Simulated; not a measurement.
# ZnSe (Stilleite, F-43m): optical mode 1 T2, doublet against strain, fitted and tested on a withheld row

System: ZnSe (Stilleite, F-43m), 1 Zn and 1 Se in the cell. From the study “ZnSe (Stilleite, F-43m): modes against uniaxial strain along [001]”.

Method: DFT PBE, scalar-relativistic, plane waves, PAW; PAW set soft_1. Settings shared by all rows: cutoff 420 eV. With the field response the log warns that the k mesh is coarse for the force constants too, so the frequencies are to be taken as unconverged. These are harmonic frequencies at zero temperature: anharmonic shifts, linewidths and thermal expansion are left out. Only the zone centre was solved, so an instability at another wavevector cannot show here.

Without the LO-TO term; optical modes are counted from below at rest and tracked from member to member by their patterns, and modes that stay within 0.3 cm⁻¹ of each other stand once; labels, where given, are those at rest; the edges not held and the atoms are relaxed in each cell.

Computed values, one withheld:

| strain (%) | optical mode 1 T2, doublet (cm⁻¹) |
| --- | --- |
| -4 | 198.46 |
| -3 | 197.66 |
| -2 | 196.75 |
| -1 | 195.73 |
| 0 | 194.64 |
| 1 | 193.39 |
| 2 | ? |
| 3 | 190.67 |
| 4 | 189.17 |

**Question.** What optical mode 1 T2, doublet should the row at strain = 2 % hold? Fit a suitable law to the other rows.

**Law.** A mode that keeps its pattern shifts smoothly with strain, linearly at first; a cubic holds the slope and its change. In symbols, ω = c0 + c1 x + c2 x² + c3 x³, x in %, with optical mode 1 T2, doublet in cm⁻¹.

**Fit.** Least squares on 8 rows gives c0 = 194.62, c1 = -1.1693, c2 = -0.050388 and c3 = 5.0015e-4.

| strain (%) | computed | fit | computed − fit |
| --- | --- | --- | --- |
| -4 | 198.46 | 198.459 | 0.001 |
| -3 | 197.66 | 197.661 | -0.001 |
| -2 | 196.75 | 196.753 | -0.003 |
| -1 | 195.73 | 195.738 | -0.008 |
| 0 | 194.64 | 194.620 | 0.020 |
| 1 | 193.39 | 193.401 | -0.011 |
| 3 | 190.67 | 190.672 | -0.002 |
| 4 | 189.17 | 189.169 | 0.001 |

At zero strain the mode shifts by -1.17 cm⁻¹, or -0.601 %, for each percent of strain.

**Prediction.** At strain = 2 % the law predicts 192.084 cm⁻¹. The computed value is 192.07 cm⁻¹, 0.014 below the prediction (under 0.1 % of it). The row lies between fitted rows, so this is an interpolation. The miss is 1.6 times the rms residual of the fit, 0.009.

Wall times in the study that this comes from, which may hold more runs than are used here (PBE, ZnSe, 2 atoms, cutoff 420 eV), all on 4 threads of Arm Neoverse V2, shared host:

| run | k-mesh | runs | wall time |
| --- | --- | --- | --- |
| cell relaxation | 8×8×8 | 1 | 2.7 s |
| cell relaxation | 12×12×12 | 9 | 3.3 to 14 s each |
| DFPT phonons | 12×12×12 | 9 | 47 s to 3.1 min each |

[Hosts, paths, dates, database ids (printed as entryN), source tags and the programs' standing remarks are cut or masked in the printed files.]
